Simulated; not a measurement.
## Formation energy and levels of the substitutional impurity Si_Mg in MgH2 (Pbcn)

Charge states of Si_Mg in MgH2 (Pbcn), set against the band edges. Model: a cell of 96 host atoms with 1 Mg taken out and 1 Si put in.

Main program and level: unnamed code; place-levels on PBEsol runs: charge-transition levels and formation energies with image-charge correction and potential alignment at the atomic sites.

Most raw output is cut from this account.

**1. The starting structure**

The cell holds 96 atoms: 31 Mg, 64 H and 1 Si. Cell: a = 8.952 Å, b = 10.787 Å, c = 9.789 Å, α = 90.0°, β = 90.0°, γ = 90.0°. It derives from MgH2 (space group Pbcn). Nearest the centre at fractional (0.500, 0.665, 0.375): Si76 at 0.00 Å, H33 at 1.90 Å, H84 at 1.90 Å, H35 at 1.94 Å, H94 at 1.94 Å, H31 at 1.99 Å, H78 at 1.99 Å, Mg86 at 3.06 Å.

The host's dielectric constants go in as inputs: (4.23, 4.33, 4.34) for the electrons alone, (11.82, 11.40, 11.83) with the ions, from a response run on this crystal (DFPT, PBEsol) at that run's own cell.

The cell's shortest repeat is 9.0 Å.

**2. What was run first**

A transition level is the Fermi level at which two charge states cost the same, so each charge needs its own total energy, at its own relaxed structure.

Each atom starts 0.05 Å or so off its site in a random direction: a symmetric start keeps its symmetry, and would miss off-centre moves and Jahn–Teller distortions. Forces are taken at one point at (¼, ¼, ¼). The cell holds 1 electron fewer than the neutral one, with a uniform background that keeps it neutral on the whole. The electron count is odd, so at least one spin is unpaired; this run locks the moment at 1 μB.

The sampling was tested on the host first: at the k-points planned (1x1x1 shifted 0.25 0.25 0.25) its energy lies 0.000 eV an atom from the dense-mesh value, under the bound of 0.02 eV set for this test; that bounds the host's error, not the defect's.

One of the inputs; charge, spin and start change from state to state.

Input file qp1_M1.relax/input.yaml:

```yaml
crystal:
  lattice:
    - [8.95206302, 0.0, 0.0]
    - [0.0, 10.78733776, 0.0]
    - [0.0, 0.0, 9.78929049]
  atoms:
    - { symbol: Mg, position: [0.25, 0.41523406, 0.375] }
    - { symbol: Mg, position: [0.0, 0.33476594, 0.125] }
[... 2 atom lines left out ...]
    - { symbol: H, position: [0.36499793, 0.4469636, 0.21055013] }
[... 19 atom lines left out ...]
    - { symbol: Mg, position: [0.25, 0.91523406, 0.375] }
[... 1 atom line left out ...]
    - { symbol: Mg, position: [0.25, 0.58476594, 0.125] }
[... 3 atom lines left out ...]
    - { symbol: H, position: [0.38500207, 0.8030364, 0.46055013] }
[... 1 atom line left out ...]
    - { symbol: H, position: [0.36499793, 0.5530364, 0.46055013] }
[... 1 atom line left out ...]
    - { symbol: H, position: [0.38500207, 0.6969636, 0.21055013] }
[... 3 atom lines left out ...]
    - { symbol: Mg, position: [0.25, 0.58476594, 0.625] }
[... 7 atom lines left out ...]
    - { symbol: H, position: [0.38500207, 0.6969636, 0.71055013] }
[... 20 atom lines left out ...]
    - { symbol: H, position: [0.63500207, 0.4469636, 0.53944987] }
[... 4 atom lines left out ...]
    - { symbol: Mg, position: [0.75, 0.91523406, 0.375] }
    - { symbol: Mg, position: [0.5, 0.83476594, 0.125] }
    - { symbol: Mg, position: [0.75, 0.58476594, 0.125] }
    - { symbol: Si, position: [0.5, 0.66523406, 0.375] }
[... 1 atom line left out ...]
    - { symbol: H, position: [0.61499793, 0.8030364, 0.28944987] }
[... 3 atom lines left out ...]
    - { symbol: H, position: [0.61499793, 0.6969636, 0.03944987] }
[... 1 atom line left out ...]
    - { symbol: H, position: [0.63500207, 0.5530364, 0.28944987] }
[... 1 atom line left out ...]
    - { symbol: Mg, position: [0.5, 0.83476594, 0.625] }
    - { symbol: Mg, position: [0.75, 0.58476594, 0.625] }
[... 6 atom lines left out ...]
    - { symbol: H, position: [0.61499793, 0.6969636, 0.53944987] }
[... 1 atom line left out ...]
    - { symbol: H, position: [0.63500207, 0.5530364, 0.78944987] }
  host:
    repeats: [2, 2, 2]
    atoms:
      - { symbol: Mg, position: [0.5, 0.83046813, 0.75] }
      - { symbol: Mg, position: [0.0, 0.66953187, 0.25] }
      # ... 10 more atoms of the perfect host
total_charge: 1
basis:
  ecutwfc: 420
  xc_grid: 2
hamiltonian:
  xc: pbesol
kpoints:
  mp_grid: { grid: [1, 1, 1], shift: [0.25, 0.25, 0.25] }
magnetization:
  spin_polarized: true
  initial_magnetization: 1
  spin_locking: { lock_magnetization: hard }
scf:
  occupations: { method: fixed }
  max_iter: 60
output:
  forces: true
  charged_corrections:
    epsilon: [4.23, 4.33, 4.34]
    static_epsilon: [11.82, 11.4, 11.83]
    defect_position: [0.5, 0.665234, 0.375]
relax:
  f_tol: 0.02
  max_steps: 80
  random_displacement: { amplitude: 0.05, seed: 610 }
checkpoint:
  write: "../qp1_M1.relax.run"
  compress: false
  write_wavefunctions: true
  write_every: 100000
```

Run with:

```bash
dft run input.yaml --threads 4 --pin off --max-ram 7536MiB --backend cpu --events-out ev --progress --plain --runs-dir out
```

Defect states can disperse in a cell of this size, so the energy is taken again at a 2×2×2 shifted mesh, on the relaxed structure.

The run of this state that the levels use, under PBEsol:

Input file qp1_M1.point/input.yaml:

```yaml
crystal:
  checkpoint: "../qp1_M1.relax.run"
  host: checkpoint
total_charge: 1
basis:
  ecutwfc: 420
  xc_grid: 2
hamiltonian:
  xc: pbesol
kpoints:
  mp_grid: { grid: [2, 2, 2], shift: [0.5, 0.5, 0.5] }
magnetization:
  spin_polarized: true
  initial_magnetization: 1
  spin_locking: { lock_magnetization: hard }
scf:
  occupations: { method: fermi_dirac, width: 0.01 }
  max_iter: 60
output:
  forces: true
  eigenvalues: true
  charged_corrections:
    epsilon: [4.23, 4.33, 4.34]
    static_epsilon: [11.82, 11.4, 11.83]
    defect_position: [0.5, 0.665234, 0.375]
  eigenstates: { localisation: true }
  populations: true
  efg: {}
  band_densities: [{ bands: [v1, v1] }, { bands: [c1, c1] }]
  write_density: true
  write_potential: true
  volumetric_format: npy
  elf: true
checkpoint:
  read: "../qp1_M1.relax.run"
  write: "../qp1_M1.point.run"
  compress: false
  write_wavefunctions: false
  write_every: 100000
```

Relaxations under PBEsol at one point at (¼, ¼, ¼); times on 4 threads of Arm Neoverse V1, shared host:

| charge | moment (μB) | occupations | outcome | steps | largest displacement against the far atoms (Å) | time |
| --- | --- | --- | --- | --- | --- | --- |
| 0 | 0 | fixed | converged | 8 | 0.23 | 71 s |
| +1 | 1 | fixed | converged | 5 | 0.33 | 1.7 min |
| +2 | 0 | fixed | converged | 7 | 0.44 | 62 s |

Single points under PBEsol at a 2×2×2 shifted mesh; times on 4 threads of Arm Neoverse V1, shared host:

| charge | moment (μB) | occupations | outcome | time |
| --- | --- | --- | --- | --- |
| 0 | 0 | fermi-dirac | converged | 76 s |
| +1 | 1 | fermi-dirac | converged | 2.9 min |
| +2 | 0 | fermi-dirac | converged | 74 s |

Distances (Å) from Si76 to the nearest atoms after relaxation with PBEsol:

| charge | moment (μB) | 1. | 2. | 3. | 4. | 5. | 6. |
| --- | --- | --- | --- | --- | --- | --- | --- |
| 0 | 0 | H 1.76 | H 1.76 | H 1.80 | H 1.89 | H 1.97 | H 1.97 |
| +1 | 1 | H 1.67 | H 1.67 | H 1.68 | H 1.68 | H 1.71 | H 1.71 |
| +2 | 0 | H 1.60 | H 1.60 | H 1.63 | H 1.63 | H 1.65 | H 1.66 |

**3. Placing the levels, PBEsol**

A charged cell interacts with its images and the background, and its potential has another zero than the host's. place-levels removes the first by a point-charge model, screened by the static dielectric constant since the ions have relaxed around the charge, and the second by comparing potentials at atoms far from the defect.

The host is a run of the defect-free crystal in the same cutoffs, grids and k-points, so that basis and sampling errors cancel in part in the differences. Its band edges come from a run of the primitive cell that searches the zone for them. The host is run in a cell of 24 atoms on a matching mesh. Chemical potentials are energies per atom of Mg (hcp) and Si (diamond), run with the same functional and cutoff.

Input file levels.point.yaml:

```yaml
host:
  run: host.point.run
  levels_from: { run: edges.point.run }
states: [q0.point.run, qp1_M1.point.run, qp2.point.run]
geometry_from:
  q0.point.run: q0.relax.run
  qp1_M1.point.run: qp1_M1.relax.run
  qp2.point.run: qp2.relax.run
  host.point.run: host.relax.run
chemical_potentials:
  Mg:
    energy: -1912.053531
    dataset: "<sha256 of the dataset>"
  Si:
    energy: -621.491642
    dataset: "<sha256 of the dataset>"
epsilon: [4.23, 4.33, 4.34]
static_epsilon: [11.82, 11.4, 11.83]
vertical:
  - { from: qp1_M1.point.run, to: qp1_M1.point_neutral.run }
  - { from: qp2.point.run, to: qp2.point_neutral.run }
```

Run with:

```bash
dft place-levels levels.point.yaml -- --threads 4 --pin off --max-ram 7536MiB
```

The job ended after 0.42 s (4 threads of Arm Neoverse V1, shared host).

Levels between the charges placed, in eV above the valence top:

|  | gap (eV) | (+2/+1) | (+1/0) |
| --- | --- | --- | --- |
| PBEsol | 3.40 | 2.49 | 2.47 |

Corrections by state:

| charge | moment (μB) | image terms and alignment (eV) | band filling (eV) | ε used | over the lowest of its charge, as the program ranks them, band filling apart (eV) |
| --- | --- | --- | --- | --- | --- |
| +2 | 0.0 | 0.634 | - | principal values (11.40, 11.82, 11.83) | 0.000 |
| +1 | 1.0 | 0.175 | - | principal values (11.40, 11.82, 11.83) | 0.000 |
| 0 | 0.0 | 0.000 | - | - | 0.000 |

The charged structures listed were also run neutral, and place-levels reads from each pair, by the potential or the spins, how wide the charge is by which they differ; that can be the carrier of either run.

| charge | rms radius (Å) | spread where it is widest against the cell (Å) | wide from (Å) | reading |
| --- | --- | --- | --- | --- |
| +2 | 3.7 | 2.34 | 1.70 | wide |
| +1 | 3.2 | 1.98 | 1.70 | wide |

The neutral runs of these pairs need not share the spin of the lowest neutral state, and very wide values only mean spread over the cell.

From the program's caveats on the states, each cut to its opening words:

- charge +2: it parts from the run at its places by a charge that spreads by about 2.3 Å along one vector (1.7 Å or more is wide), by its potential at epsilon [4.23, 4.33, [...]
- charge +2: its displacements don't fall off away from the defect: farther atoms stand 0.034 Å off the host's places
- charge +1 (1 μB): it parts from the run at its places by a charge that spreads by about 2 Å along one vector (1.7 Å or more is wide), by the spins about the atoms, where the [...]
- charge +1 (1 μB): its displacements don't fall off away from the defect: farther atoms stand 0.021 Å off the host's places
- charge 0: its displacements don't fall off away from the defect: farther atoms stand 0.017 Å off the host's places

Chemical potentials of the elements' reference phases, run alike. Formation energies (elemental references), with the Fermi level at the valence top and at the conduction bottom (gap 3.40 eV):

| charge | at valence top (eV) | at conduction bottom (eV) | correction included (eV) |
| --- | --- | --- | --- |
| +2 | -1.84 | 4.96 | 0.63 |
| +1 | 0.65 | 4.05 | 0.18 |
| 0 | 3.12 | 3.12 | 0.00 |

Fermi level (eV), lowest formation energy (eV) and a bar from the least value:
```
     0.00      -1.84 
     0.31      -1.22 ####
     0.62      -0.60 #######
     0.93       0.02 ###########
     1.24       0.63 ###############
     1.54       1.25 ###################
     1.86       1.88 ######################
     2.16       2.49 ##########################
     2.47       3.11 ##############################
     2.78       3.12 ##############################
     3.09       3.12 ##############################
     3.40       3.12 ##############################
```

**4. The same at the relaxations' own k-points**

The relaxations' own energies give the levels at their sampling, for comparison.

Input file levels.relax_mesh.yaml:

```yaml
host:
  run: host.relax.run
  levels_from: { run: edges.relax.run }
states: [q0.relax.run, qp1_M1.relax.run, qp2.relax.run]
chemical_potentials:
  Mg:
    energy: -1912.053531
    dataset: "<sha256 of the dataset>"
  Si:
    energy: -621.491642
    dataset: "<sha256 of the dataset>"
```

Run with:

```bash
dft place-levels levels.relax_mesh.yaml -- --threads 4 --pin off --max-ram 7536MiB
```

Wall time 0.15 s (4 threads).

Levels between neighbouring charges, in eV above the valence top:

|  | gap (eV) | (+2/+1) | (+1/0) |
| --- | --- | --- | --- |
| one point at (¼, ¼, ¼) | 3.40 | 2.45 | 2.46 |
| a 2×2×2 shifted mesh | 3.40 | 2.49 | 2.47 |

Going from one point at (¼, ¼, ¼) to a 2×2×2 shifted mesh moves the levels that carry no band-filling term by up to 0.03 eV and formation energies against the elements by up to 0.05 eV.

**5. What a wrong or other choice does**

The levels are placed again with one choice changed, to see how much they rest on it.

levels.try0.yaml is levels.point.yaml with these lines changed:

```diff
-static_epsilon: [11.82, 11.4, 11.83]
+static_epsilon: [4.23, 4.33, 4.34]
```

Run with:

```bash
dft place-levels levels.try0.yaml -- --threads 4 --pin off --max-ram 7536MiB
```

The job ended after 0.4 s (4 threads of Arm Neoverse V1, shared host).

The change: the electronic dielectric constant for relaxed ions.

Levels in eV above the valence top; the changed ones are not the defect's:

|  | gap (eV) | (+2/+1) | (+1/0) |
| --- | --- | --- | --- |
| changed | 3.40 | 1.89 | 2.28 |
| as set up | 3.40 | 2.49 | 2.47 |

The largest shift is 0.59 eV.

**6. A changed set-up**

levels.try1.yaml is levels.point.yaml with these lines changed:

```diff
-epsilon: [4.23, 4.33, 4.34]
-static_epsilon: [11.82, 11.4, 11.83]
+epsilon: 500.0
+static_epsilon: 500.0
```

Run with:

```bash
dft place-levels levels.try1.yaml -- --threads 4 --pin off --max-ram 7536MiB
```

Elapsed: 0.39 s, on 4 threads of Arm Neoverse V1, shared host.

The change: a very large dielectric constant, which removes the point-charge term and changes the alignment.

Levels in eV above the valence top; the changed ones are not the defect's:

|  | gap (eV) | (+2/+1) | (+1/0) |
| --- | --- | --- | --- |
| changed | 3.40 | 2.81 | 2.58 |
| as set up | 3.40 | 2.49 | 2.47 |

The largest shift is 0.33 eV.

**7. What came out**

```
gap of the host                                                             : 3.40 eV (PBEsol)
level (plus 2/plus 1)                                                       : 2.49 eV above the valence top, not a change between lowest states
level (plus 1/0)                                                            : 2.47 eV above the valence top, not a change between lowest states
level (plus 2/0)                                                            : 2.48 eV above the valence top
lowest of the charges placed, just above the valence top (0.02 eV)          : +2
lowest of the charges placed, just below the conduction bottom (0.02 eV)    : 0
lowest formation energy at mid-gap of the charges run, elemental references : 1.56 eV
```

Of the charges placed (0, +1 and +2), the lowest changes at 2.48 eV (+2/0) above the valence top, in a gap of 3.40 eV. (+2/0) passes over charge +1, which lies 0.01 eV above the two there; a lower structure or spin state of it, if missed, would change that. Charges above +2 and below 0 were not placed, so these runs say nothing of levels that involve them. States placed: +2 at 0 μB; +1 at 1 μB; 0 at 0 μB. Other spin states or structures, where not listed, weren't placed. Si is taken at its element; compounds, which aren't counted here, bound the chemical potentials and would shift these formation energies. Going from one point at (¼, ¼, ¼) to a 2×2×2 shifted mesh moves the levels that carry no band-filling term by up to 0.03 eV and formation energies against the elements by up to 0.05 eV. Limits: the images are only 9.0 Å apart; PBEsol makes the gap too small and tends to spread out bound carriers.

[Logs are printed without paths, hosts, clocks, repeated set-up lines and the standing remarks that a program may print on its own settings, such as how far it seeks lower states.]

[Hosts, paths, dates, database ids (printed as entryN), source tags and the programs' standing remarks are cut or masked in the printed files.]

[Where a table of states has a column of steps, it counts the stored structures, which are thinned; the runs took as many ionic steps or more.]

[A defect's name tells the site on which it was built; relaxed atoms can leave that site.]

[For some hosts the program warned that the k-mesh of the response run may be too coarse for force constants and the static dielectric constant; such warnings are not shown here.]
